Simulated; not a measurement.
# Simulated XPS, UPS and emission spectra of GeSb2Te4

What would valence photoemission of GeSb2Te4 look like, and what sets its shape?

Program: an electronic-structure code. Level of theory: DFT, PBE, plane-wave PAW, default files, scalar-relativistic, in the first sound run; inputs show where later runs differ. Results are calculated unless marked as measured.

**1. Set-up**

Symmetry: R-3m, No. 166, trigonal system. The conventional cell has a = 4.319 Å, b = 4.319 Å, c = 39.684 Å, α = 90.00°, β = 90.00°, γ = 120.00°. Nearest to Te lie 3 Ge at 3.01 Å and 3 Te at 3.31 Å. Nearest to Te lie 3 Sb at 3.03 Å and 3 Te at 3.31 Å. Nearest to Sb lie 3 Te at 3.03 Å and 3 Sb at 3.24 Å. Ge has 6 Te at 3.01 Å nearest. Farther neighbours and most contacts between anions are not listed.

**2. Self-consistent run, DOS and bands**

The base run gives the projected DOS, from which the spectra are built. The DOS is taken on a denser mesh than the density.

Input file input.yaml:

```yaml
crystal:
  lattice:
    - [2.1592890373, 1.246666107, 13.2280394098]
    - [-2.1592890373, 1.246666107, 13.2280394098]
    - [0.0, -2.4933322139, 13.2280394098]
  atoms:
    - { symbol: Te, position: [0.708972, 0.708972, 0.708972] }
    - { symbol: Te, position: [0.291028, 0.291028, 0.291028] }
    - { symbol: Te, position: [0.569683, 0.569683, 0.569683] }
    - { symbol: Te, position: [0.430317, 0.430317, 0.430317] }
    - { symbol: Sb, position: [0.859411, 0.859411, 0.859411] }
    - { symbol: Sb, position: [0.140589, 0.140589, 0.140589] }
    - { symbol: Ge, position: [0.0, 0.0, 0.0] }
kpoints:
  mp_grid: { grid: [10, 10, 10] }
  band_path:
    path:
      - [[0.0, 0.0, 0.0], [0.5, 0.5, 0.5], [0.827412, 0.172588, 0.5]]
      - [[0.5, -0.172588, 0.172588], [0.5, 0.0, 0.0], [0.0, 0.0, 0.0], [0.336294, -0.336294, 0.0]]
      - [[0.663706, 0.0, 0.336294], [0.5, 0.0, 0.5], [0.0, 0.0, 0.0]]
    npoints: 12
scf:
  occupations: { method: fermi_dirac, width: 0.05 }
  n_extra_bands: 18
hamiltonian:
  xc: pbe
  pseudopotentials: { kind: paw }
output:
  forces: true
  stress: true
  dos:
    projected: true
    de: 0.05
    e_range: [-30, 12]
    nscf_kmesh: { grid: [16, 16, 16] }
  fatbands: true
```

Launch:

```console
> dft run input.yaml --threads 4 --pin off --max-ram 8192MiB --backend cpu --events-out ev --progress --plain --runs-dir out
```

Numbers of over 12 decimals in the logs are rounded to 6 here.

What it wrote:

```text
basis.fft_grid_basis auto: the FFT boxes are laid along the combinations [[1, 0, -1], [0, 1, -1], [0, 0, 1]] of the cell's own vectors, 4.319, 4.319 and 13.461 Å long. The dense box has 30×30×90 points. Along the cell's own vectors, as sized, it would have 90×90×90, 9.00 times as many. Of the 12 symmetry operations that the crystal satisfies within crystal.symmetry.tolerance (time reversal apart; of a slab, those tha [...]
scf.n_extra_bands = 18 over 54 filled bands (N_el = 108.0): the run solves 72 bands
Engine: dft, aarch64-unknown-linux-gnu
Pseudopotentials: kind: paw
Pseudopotential: Te, paw, valence charge 16, recommended cutoff 420 eV (normal), Te.paw
Pseudopotential: Sb, paw, valence charge 15, recommended cutoff 420 eV (normal), Sb.paw
Pseudopotential: Ge, paw, valence charge 14, recommended cutoff 420 eV (normal), Ge.paw
Functional definition: PBE
  parameter kappa = 0.804
  parameter beta = 0.066725
  exchange = pbe_x(kappa = kappa, mu = beta*pi^2/3)
  correlation = pbe_c(beta = beta)
Crystal: 7 atoms, lattice volume = 213.652 Å³
Basis set: ecut = 420 eV, 4191 PW (Γ), FFT grids on a1−a3, a2−a3, a3, exchange–correlation on 60×60×180 points (8 copies of the dense FFT grid, shifted against one another)
Bands: 72, of which v1, the nominal top of the filled ones, is band 54 counted from 1 (53 counted from 0)
Symmetry: 12 space group operations
Space group: R-3m (ITA 166), of the structure as read, at distance tolerance 6.0e-5 Å
k-points: 116 of 1000
Non-local potential: Te, projectors of the file, l = 0: 2, l = 1: 2, l = 2: 2, l = 3: 2
Non-local potential: Sb, projectors of the file, l = 0: 2, l = 1: 2, l = 2: 2, l = 3: 2
Non-local potential: Ge, projectors of the file, l = 0: 2, l = 1: 2, l = 2: 3, l = 3: 1
PAW form: soft (Blöchl's): semilocal exchange-correlation on the pseudo side does not see the compensation charge
PAW one-centre angular grid: Te, 590 points (default); XC on 64 Gauss nodes
PAW one-centre angular grid: Sb, 590 points (default); XC on 64 Gauss nodes
PAW one-centre angular grid: Ge, 590 points (default); XC on 64 Gauss nodes
Initial density: superposition of atomic densities (neutral atoms: chi_scale 0, normalization atom), corrected by the library's trained network
Initial wavefunctions: pseudopotential atomic-orbital guess
Functional: x = pbe(κ = 0.804, μ = 0.219515), c = pbe(β = 0.066725)
SCF iter   1: F=—  HF=-45183.759051 eV  |F-HF|=—  |Δ(HF+E_count)|=         —  Δρ=2.66e-3  dr2=1.39e-1  ethr=1.77e-3  ⟨swp⟩=6.5  Hψ=33804  notcnv=0  defer=696
preconditioner: auto → Kerker (q_TF=auto, 2.435 Å⁻¹)  [metal: Δε(μ)=0.014 eV  Ē_g=9.907 eV  σ=0.050 eV  W_gap=0.07  n_scr=58 (ndim 8)  ℏωp=15.7 eV  f_vac=0.009  D(μ)=1.41/eV (n_scr^D=4)]
SCF iter   2: F=—  HF=-45183.746816 eV  |F-HF|=—  |Δ(HF+E_count)|=   1.22e-2  Δρ=1.39e-3  dr2=4.64e-2  ethr=1.29e-4  ⟨swp⟩=1.8  Hψ=10457  notcnv=0  defer=827
SCF iter   3: F=—  HF=-45183.743438 eV  |F-HF|=—  |Δ(HF+E_count)|=   3.38e-3  Δρ=4.60e-4  dr2=3.70e-3  ethr=4.30e-5  ⟨swp⟩=1.0  Hψ=7439  notcnv=0  defer=827
SCF iter   4: F=—  HF=-45183.743076 eV  |F-HF|=—  |Δ(HF+E_count)|=   3.63e-4  Δρ=2.50e-4  dr2=6.99e-4  ethr=3.42e-6  ⟨swp⟩=2.0  Hψ=9615  notcnv=0  defer=827
SCF iter   5: F=—  HF=-45183.743061 eV  |F-HF|=—  |Δ(HF+E_count)|=   1.51e-5  Δρ=1.36e-4  dr2=1.13e-4  ethr=6.48e-7  ⟨swp⟩=2.4  Hψ=10863  notcnv=0  defer=827
SCF iter   6: F=—  HF=-45183.743033 eV  |F-HF|=—  |Δ(HF+E_count)|=   2.74e-5  Δρ=6.71e-5  dr2=2.07e-5  ethr=1.05e-7  ⟨swp⟩=2.0  Hψ=10207  notcnv=0  defer=827
SCF iter   7: F=—  HF=-45183.742960 eV  |F-HF|=—  |Δ(HF+E_count)|=   7.32e-5  Δρ=2.03e-5  dr2=1.30e-6  ethr=1.92e-8  ⟨swp⟩=2.0  Hψ=10289  notcnv=0  defer=827
SCF iter   8: F=—  HF=-45183.742961 eV  |F-HF|=—  |Δ(HF+E_count)|=   7.64e-7  Δρ=5.46e-6  dr2=1.55e-7  ethr=1.20e-9  ⟨swp⟩=2.0  Hψ=11413  notcnv=0  defer=827
SCF iter   9: F=-45183.742961 eV  HF=-45183.742961 eV  |F-HF|=4.37e-9  |Δ(HF+E_count)|=   8.75e-8  Δρ=2.01e-6  dr2=1.46e-8  ethr=9.26e-11  ⟨swp⟩=16.2  Hψ=44496  notcnv=0
SCF 1 converged in 9 iterations: F = -45183.742961 eV  dr2 = 1.46e-8
  greatest PAW one-centre occupation: 0.998 electrons in one spin orbital (limit 2), on the Ge atom at site 6 (counted from 0), in its partial waves of l = 2
NSCF: frozen V_eff on 87 k-points
NSCF: frozen V_eff on 417 k-points
SCF converged after 9 iterations
Free energy (F): -45183.742961 eV
Harris-Foulkes:  -45183.742961 eV  (|F-HF|=4.37e-9)
Internal energy: -45183.727414 eV  (E = F + TS)
E sigma→0 (E₀):  -45183.735188 eV
Entropy (-TS):   -0.015547 eV (-2.221 meV/atom)
Fermi energy:    9.397972 eV
--- Per-component energies (eV) ---
  E_band       = -1511.541380
  E_kinetic    = 1241.260084
  E_local      = -10388.933886  (includes V_loc(G=0)·N_el)
  E_nonlocal   = -104.102604
  E_hartree    = 5610.232818
  E_xc         = -847.738370
  E_vxc        = -670.802868  (∫ρ·V_xc dr)
  E_paw        = -29813.094555  (= ΣΔE_a)
  E_vpaw       = -2809.426677  (= ΣTr[D̂ρ^β])
  E_aug_tail   = -0.000473  (compensation charges beyond the density's cutoff)
  E_ewald      = -10881.350427
  E_smearing   = -0.015547  (= −TS)
  E_closure    = -0.000000  (closes the sum)
  Σ components = -45183.742961   (vs F -45183.742961, Δ=0.00e0)
--- Forces (eV/Å), atoms counted from 1 ---
  atom   1  Te     0.00000000    -0.00000000    -0.12800656
  atom   2  Te     0.00000000     0.00000000     0.12800656
  atom   3  Te     0.00000000     0.00000000     0.02875393
  atom   4  Te     0.00000000    -0.00000000    -0.02875393
  atom   5  Sb     0.00000000    -0.00000000    -0.06803603
  atom   6  Sb     0.00000000     0.00000000     0.06803603
  atom   7  Ge    -0.00000000     0.00000000     0.00000000
  max |Σ_I F_I| component: 1.39e-17 eV/Å
--- Stress (GPa, compression-positive) ---
        0.039386       0.000000      -0.000000
        0.000000       0.039386      -0.000000
       -0.000000      -0.000000      -0.214548
  P = ⅓ Tr σ = -0.0453 GPa (-0.453 kbar)
--- Band table (eV; the first three rows and the last of 116) ---
  k-point 0: bands = [... 50 lower, 8.3409, 8.3409, 8.5097, 9.2694, 9.5014, 9.5014, 10.0947, 10.5925, ... 14 higher]
  k-point 1: bands = [... 50 lower, 8.2323, 8.5846, 8.6881, 9.3628, 9.4132, 9.4994, 10.1598, 11.0031, ... 14 higher]
  k-point 2: bands = [... 50 lower, 8.0611, 8.5058, 8.8175, 9.2581, 9.6836, 9.9094, 10.1907, 11.4859, ... 14 higher]
  k-point 115: bands = [... 50 lower, 8.3033, 8.5534, 8.5534, 9.2534, 9.2534, 9.6267, 9.6622, 10.9798, ... 14 higher]
```

The job ended after 2.7 min (4 threads of Arm Neoverse V1, shared host; peak memory 2.8 GiB).

Numbers from this step:

```
free energy                                    : -45183.7430 eV
energy at zero smearing                        : -45183.7352 eV
smearing term TS                               : 0.01555 eV
Fermi energy                                   : 9.398 eV
symmetry operations                            : 12
pressure                                       : -0.04526 GPa
zero of energy                                 : Fermi level
share of occupied states in no projected shell : 0.0038 of the occupied states in the window
DOS at the Fermi level                         : 0.422 states/eV/cell
```

The electronic bands at the labelled points (eV, zero at the Fermi level; # counts the bands kept):

```tsv
point	#16	#17	#18	#19	#20	#21	#22	#23
Γ	-1.06	-1.06	-0.89	-0.13	0.10	0.10	0.69	1.19
halfway	-0.98	-0.95	-0.95	-0.02	-0.02	-0.01	0.53	1.37
T	-1.10	-0.85	-0.85	-0.15	-0.15	0.23	0.26	1.58
halfway	-1.78	-1.42	-0.92	-0.20	0.20	1.18	1.30	2.26
H2	-2.51	-1.18	-1.07	-0.23	0.39	1.01	1.37	3.13
jump to H0	-2.51	-1.18	-1.07	-0.23	0.39	1.01	1.37	3.13
halfway	-2.34	-0.92	-0.70	-0.38	0.23	0.61	0.78	2.88
L	-1.57	-1.42	-1.39	-0.48	0.16	0.76	1.05	2.12
halfway	-1.36	-1.05	-0.91	-0.68	0.47	0.92	1.11	2.14
Γ	-1.06	-1.06	-0.89	-0.13	0.10	0.10	0.69	1.19
halfway	-1.22	-1.00	-0.60	-0.30	0.56	0.63	0.76	1.85
S0	-2.17	-1.56	-0.71	-0.47	0.66	0.73	1.57	2.85
jump to S2	-2.17	-1.56	-0.71	-0.47	0.66	0.73	1.57	2.85
halfway	-2.22	-1.85	-1.04	-0.91	0.99	1.06	1.63	2.49
F	-2.41	-2.04	-0.78	-0.14	0.06	0.14	1.61	2.02
halfway	-1.33	-1.03	-0.72	-0.18	0.45	0.58	0.96	1.86
Γ	-1.06	-1.06	-0.89	-0.13	0.10	0.10	0.69	1.19
```

Of the projections kept (Te s, Te p, Sb s, Sb p, Ge s, Ge p, not projected), the largest for each band there; the rest of the weight can lie on other orbitals:

```tsv
point	#16	#17	#18	#19	#20	#21	#22	#23
Γ	Te p 0.67	Te p 0.67	Sb p 0.42	Te p 0.50	Te p 0.55	Te p 0.55	Te p 0.72	Sb p 0.57
T	Sb p 0.47	Te p 0.86	Te p 0.86	Sb p 0.54	Sb p 0.54	Te p 0.43	Te p 0.59	Sb p 0.70
H2	Te p 0.56	Te p 0.63	Te p 0.61	Te p 0.70	Te p 0.48	Te p 0.66	Te p 0.62	Sb p 0.47
H0	Te p 0.56	Te p 0.63	Te p 0.61	Te p 0.70	Te p 0.48	Te p 0.66	Te p 0.62	Sb p 0.47
L	Te p 0.52	Te p 0.69	Te p 0.50	Te p 0.64	Te p 0.47	Te p 0.71	Te p 0.70	Sb p 0.47
Γ	Te p 0.67	Te p 0.67	Sb p 0.42	Te p 0.50	Te p 0.55	Te p 0.55	Te p 0.72	Sb p 0.57
```

The DOS has structure finer than the step of the table below, so its rows give means over 2 eV, whole bins alone (the curve runs from -30.0 to 6.33 eV). Peaks (eV: height): total -29.4: 171, -24.7: 100; Te 5p -3.3: 4.43, -1.3: 3.20, -0.9: 3.32, 0.5: 3.38; Te 5s -11.8: 4.40, -10.6: 6.67, -9.6: 1.50; Sb 5p 0.3: 1.84, 2.2: 2.11, 2.4: 2.11, 3.0: 2.09; Sb 5s -9.7: 4.45, -8.8: 1.65.

Table of DOS by E, zero at the Fermi level; means over each step; 7 of 9 lines; values in states/eV/cell:

```tsv
E (eV)	total	Te 5p	Te 5s	Sb 5p	Sb 5s	Ge 4p	Ge 4s
-26	0	0	0	0	0	0	0
-24	5.00	8.1e-4	2.9e-4	3.1e-6	0	2.2e-5	0
-22	0	0	0	0	0	0	0
-20	0	0	0	0	0	0	0
-18	0	0	0	0	0	0	0
-16	0	0	0	0	0	0	0
-14	0.102	0.00317	0.0678	0.00314	0.0243	0.00114	0.00242
-12	2.47	0.127	1.82	0.158	0.221	0.0567	0.0878
-10	2.56	0.173	1.37	0.111	0.759	0.100	0.0377
-8	1.68	0.300	0.200	0.0410	0.588	0.00434	0.541
-6	0.790	0.362	0.0621	0.230	0.0189	0.0289	0.0858
-4	4.77	3.09	0.0750	1.14	0.0844	0.321	0.0363
-2	4.61	2.74	0.141	0.978	0.112	0.541	0.0437
0	4.27	2.52	0.112	1.03	0.132	0.239	0.124
2	3.46	1.12	0.0784	1.25	0.0391	0.546	0.0268
4	5.11	1.23	0.0544	0.846	0.0103	0.947	0.00634
```

Simulated valence spectra by photon energy, shown to 13 eV, since a deeper line would dwarf them at some energies; the 100 % can be that line's tail at the edge; this run's widths, added to any smearing of the DOS itself: Gaussian 0.35 eV, Lorentzian 0.05 eV. Table of intensity by binding energy, zero at the Fermi level; values in % of the maximum within 13 eV:

```tsv
binding energy (eV)	21.2 eV	60 eV	1486.7 eV	5950 eV	9251.7 eV
-1	0.429	0.455	0.407	0.270	0.217
0	14.1	9.93	12.8	8.83	7.10
1	73.8	45.2	63.2	42.9	34.2
2	67.8	40.0	57.7	37.9	30.1
3	90.4	52.5	74.9	49.7	39.2
4	86.3	48.3	69.9	46.1	36.0
5	39.5	21.7	31.8	20.8	16.1
6	1.50	2.42	2.35	1.86	1.65
7	3.54	17.1	14.5	12.6	11.7
8	10.1	51.5	43.4	37.7	35.1
9	4.13	23.7	22.5	22.1	21.7
10	2.53	16.3	15.4	15.2	15.0
11	6.79	60.5	59.7	58.9	58.6
12	-	64.7	63.9	64.0	63.8
```

Maxima picked by a test of local sharpness, so broad peaks and shoulders can be missing; peaks within 0.45 eV of a curve's cut are left out. Valence peaks, by row, the first 40 of 43 rows:

```tsv
photon energy (eV)	binding energy (eV)	height (% of the maximum within 13 eV)	main shell	its share (%)
21.2	10.7	10.89	Te 5p	50.07
21.2	9.65	11.37	Te 5p	56.42
21.2	8.75	5.289	Te 5p	78.02
21.2	7.85	11.12	Te 5p	92.82
21.2	3.9	87.2	Te 5p	75.56
21.2	3.25	100	Te 5p	78.23
21.2	0.8	76.39	Te 5p	76.81
60	29.35	43237	Sb 4d	100
60	24.65	1586	Ge 3d	99.57
60	11.75	81.86	Te 5s	82.57
60	10.7	100	Te 5s	86.37
60	9.65	71.83	Sb 5s	63.81
60	8.8	29.4	Sb 5s	76.36
60	7.9	56.41	Ge 4s	61.06
60	3.25	57.4	Te 5p	66.66
60	0.6	48.46	Te 5p	57.98
1487	29.35	4063	Sb 4d	99.99
1487	24.65	845.8	Ge 3d	99.91
1487	11.75	80.24	Te 5s	83.11
1487	10.7	100	Te 5s	85.2
1487	9.65	69.19	Sb 5s	60.66
1487	8.8	27.98	Sb 5s	73.47
1487	7.85	47.49	Ge 4s	49.97
1487	3.25	82.17	Te 5p	70.63
1487	0.75	66.16	Te 5p	65.77
5950	29.35	710.8	Sb 4d	99.96
5950	24.65	53.12	Ge 3d	99.64
5950	11.75	80.37	Te 5s	86.59
5950	10.7	100	Te 5s	88.92
5950	9.65	68.26	Sb 5s	63.78
5950	8.8	27.37	Sb 5s	77.91
5950	7.85	41.19	Ge 4s	47.8
5950	3.25	54.43	Te 5p	70.16
5950	0.7	45.21	Te 5p	63.03
9252	29.35	341.1	Sb 4d	99.93
9252	24.65	20.1	Ge 3d	99.38
9252	11.75	80.15	Te 5s	87.95
9252	10.7	100	Te 5s	90.07
9252	9.65	67.53	Sb 5s	65.09
9252	8.8	26.97	Sb 5s	79.82
```

Shapes are the site's partial DOS without matrix elements, which overweights lines from ligand s bands. Intensity against emission energy less the core level's binding energy, zero at the Fermi level; read off at these points; values in % of the unpolarised maximum:

```tsv
emission energy less the core level's binding energy (eV)	Ge K-beta valence	Ge K-beta valence, E along x	Ge K-beta valence, E along y	Ge K-beta valence, E along z	Ge L3-N1
-29.0	0.318	0.319	0.319	0.316	0.0824
-28.0	0.347	0.349	0.349	0.343	0.0909
-27.0	0.380	0.383	0.383	0.376	0.101
-26.0	0.420	0.423	0.423	0.414	0.112
-25.0	0.467	0.471	0.471	0.460	0.126
-24.0	0.520	0.525	0.525	0.512	0.143
-23.0	0.583	0.588	0.588	0.573	0.163
-22.0	0.661	0.666	0.666	0.650	0.188
-21.0	0.758	0.765	0.765	0.744	0.219
-20.0	0.881	0.889	0.889	0.864	0.260
-19.0	1.04	1.05	1.05	1.02	0.313
-18.0	1.26	1.27	1.27	1.23	0.387
-17.0	1.57	1.59	1.59	1.53	0.493
-16.0	2.05	2.08	2.08	2.00	0.659
-15.0	2.89	2.92	2.92	2.83	0.954
-14.0	4.64	4.65	4.65	4.61	1.66
-13.0	8.78	8.85	8.85	8.63	4.80
-12.0	15.8	17.0	17.0	13.3	11.3
-11.0	24.7	25.8	25.8	22.5	18.0
-10.9	24.9	25.8	25.8	23.3	17.1
-10.0	17.6	17.0	17.0	18.9	9.17
-9.0	10.8	10.4	10.4	11.5	17.3
-8.0	9.98	10.1	10.1	9.83	91.6
-7.0	12.9	13.1	13.1	12.4	55.5
-6.0	21.9	22.3	22.3	21.1	15.2
-5.0	42.6	43.4	43.4	41.2	6.58
-4.0	68.7	68.1	68.1	69.7	7.56
-3.0	93.2	91.9	91.9	95.6	8.31
-2.5	99.7	99.2	99.2	101	7.53
-2.4	99.9	99.5	99.5	101	7.40
-2.0	96.1	96.1	96.1	96.0	7.42
-1.0	63.6	63.7	63.7	63.2	14.2
0.0	31.9	31.7	31.7	32.0	12.2
1.0	15.2	15.2	15.2	15.3	2.41
```

Recipe: projected DOS times atomic cross section and asymmetry factor (linear light, 30° from the polarisation), occupied states only, Fermi edge at 300 K, a Lorentzian width of 0.05 eV growing by 0 eV per eV of binding energy, and a resolution of 0.35 eV. Curves are cut 10 eV under the photon energy, above any shell that the free atom's threshold puts out of reach, or at the lower edge of the window: 11.2 eV at 21.2 eV, 30 eV at 60 eV, 30 eV at 1486.7 eV, 30 eV at 5950 eV and 30 eV at 9251.7 eV. Matrix elements of the solid and inelastic losses aren't modelled, nor non-dipole terms, which matter above 3 keV.

How the area divides among the shells (%):

```tsv
shell	21.2 eV	60 eV	1486.7 eV	5950 eV	9251.7 eV
Te 5s	0.3	0.8	6.0	21.1	29.5
Te 5p	74.7	0.8	8.7	19.3	20.4
Sb 5s	0.1	0.4	2.5	8.8	12.3
Sb 5p	19.6	0.2	2.7	5.8	6.1
Sb 4d	0.0	94.0	64.6	37.9	25.1
Ge 4s	0.0	0.3	1.3	3.6	4.6
Ge 4p	5.4	0.0	0.7	0.7	0.6
Ge 3d	0.0	3.4	13.4	2.8	1.5
```

Cross sections used, in Mb an electron:

```tsv
shell	21.2 eV	60 eV	1486.7 eV	5950 eV	9251.7 eV
Te 5s	0.034	0.061	8.4e-4	6.2e-5	2.5e-5
Te 5p	1.4	0.050	6.2e-4	3.1e-5	9.8e-6
Sb 5s	0.016	0.056	7.3e-4	5.3e-5	2.1e-5
Sb 5p	0.97	0.038	5.0e-4	2.4e-5	7.5e-6
Sb 4d	-	4.8	0.0043	6.1e-5	1.2e-5
Ge 4s	0.0022	0.075	7.4e-4	4.3e-5	1.6e-5
Ge 4p	0.73	0.023	3.6e-4	8.9e-6	2.3e-6
Ge 3d	-	0.46	0.0019	1.0e-5	1.7e-6
```

The DOS rests on a finite mesh, so a small value at the Fermi level is uncertain. At the Fermi level the DOS is 0.42 states/eV a cell, and on the broadened curves Te 5p holds 51 % of the total there.

(Part 1 of 3 ends here.)

[Logs are printed without paths, hosts, clocks, repeated set-up lines and the standing remarks that a program may print on its own settings, such as how far it seeks lower states.]

[Hosts, paths, dates, database ids (printed as entryN), source tags and the programs' standing remarks are cut or masked in the printed files.]

[Maps of the electrostatic potential energy from the program leave out the sawtooth potential of an applied field or a dipole correction, so their vacuum need not be flat; work functions include it.]

[Peak lists hold at most the 14 tallest peaks of each spectrum; further lines can be left out.]
